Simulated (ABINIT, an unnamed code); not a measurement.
# Iridium: heat capacity C_V against temperature, fitted and tested on a withheld row

The database entry behind the starting cell differs from later determinations by our own check (0.1 to 0.3 % short, probably kX units), so it need not match the best structure at ambient conditions.

System: Iridium, 1 Ir in the cell, space group Fm-3m. Cell as run: a = 2.694, b = 2.694, c = 2.694 Å, angles 60.0, 60.0, 60.0°, 1 atoms.

Method: DFT LDA, scalar-relativistic, plane waves, PseudoDojo norm-conserving pseudopotentials (ABINIT 10.8.3). Settings shared by all rows: cutoff 30 Ha, 16×16×16 k-mesh, nonlocal form spherical harmonics, Gaussian occupations, smearing width 0.01 Ha, 4×4×4 q-mesh, DOS mesh 20×20×20. The base run prints -0.46 GPa, mostly the error of a finite basis; the relaxation, with a smoothed and higher cutoff, had brought the cell to rest. These are harmonic frequencies at zero temperature: anharmonic shifts and linewidths and thermal expansion are left out. Spin-orbit coupling is left out, which can matter for the heavy elements here. The cutoff lies under the value recommended for these files.

Harmonic thermodynamic functions per atom, summed over the density of states scaled to three modes an atom; melting is ignored.

Computed values, one withheld:

```
temperature (K)  heat capacity C_V (J/mol-atom/K)
              0                              0.00
             50                              7.29
            100                             17.33
            200                             22.66
            300                             23.89
            400                             24.34
            500                             24.56
            600                             24.67
            700                             24.74
            800                             24.79
            900                             24.82
           1000                                 ?
```

What heat capacity C_V should the row at temperature = 1000 K hold? Fit a suitable law to the other rows.

**Law.** At high temperature the harmonic heat capacity approaches 3R as C_V = 3R (1 − Θ²/20T² + b/T⁴), a parabola in 1/T², with Θ the second-moment Debye temperature. Only rows above 0.85 × 3R are used. In symbols, C_V = c0 + c1 w + c2 w², w = 10⁴/T², with heat capacity C_V in J/mol-atom/K.

**Fit.** Least squares on 8 rows gives c0 = 24.9397, c1 = -9.7096 and c2 = 2.3631.

```csv
temperature (K),w,computed,fit,computed − fit
200,0.25,22.66,22.660,0.000
300,0.11111,23.89,23.890,0.000
400,0.0625,24.34,24.342,-0.002
500,0.04,24.56,24.555,0.005
600,0.027778,24.67,24.672,-0.002
700,0.020408,24.74,24.743,-0.003
800,0.015625,24.79,24.789,0.001
900,0.012346,24.82,24.820,0.000
```

The intercept, 24.94, stands against 3R = 24.94 J/(mol K). From the linear term, Θ = √(−20 × 10⁴ c1 / c0) = 279 K.

**Prediction.** At temperature = 1000 K, w = 0.01, so the law predicts 24.843 J/mol-atom/K. The computed value is 24.85 J/mol-atom/K, within one unit of its last digit of the prediction. The row lies beyond the fitted rows, so this is an extrapolation. The miss is of the size of the rounding of the printed values.

Wall times in the study that this comes from, which may hold more runs than are used here (ABINIT, LDA, Ir, 1 atom, k-mesh 16×16×16, cutoff 30 Ha), on shared hosts:

| run | q-mesh | hardware | wall time |
| --- | --- | --- | --- |
| single point | – | 8 MPI ranks of AMD EPYC 9B14 (Zen 4) | 8.5 s |
| phonons by linear response | 4×4×4 | 8 MPI ranks of AMD EPYC 9B14 (Zen 4) | 33 min |
| phonon density of states | 4×4×4 | 1 thread of AMD EPYC 9B14 (Zen 4) | 0.76 s |

Each time is that of one step. Some steps read the files of earlier runs, which need not all be listed here.

[Host names and launcher messages were left out of these logs when they were recorded.]

[Logs are printed without paths, hosts, clocks, repeated set-up lines and the standing remarks that a program may print on its own settings, such as how far it seeks lower states.]

[Hosts, paths, dates, database ids (printed as entryN), source tags and the programs' standing remarks are cut or masked in the printed files.]
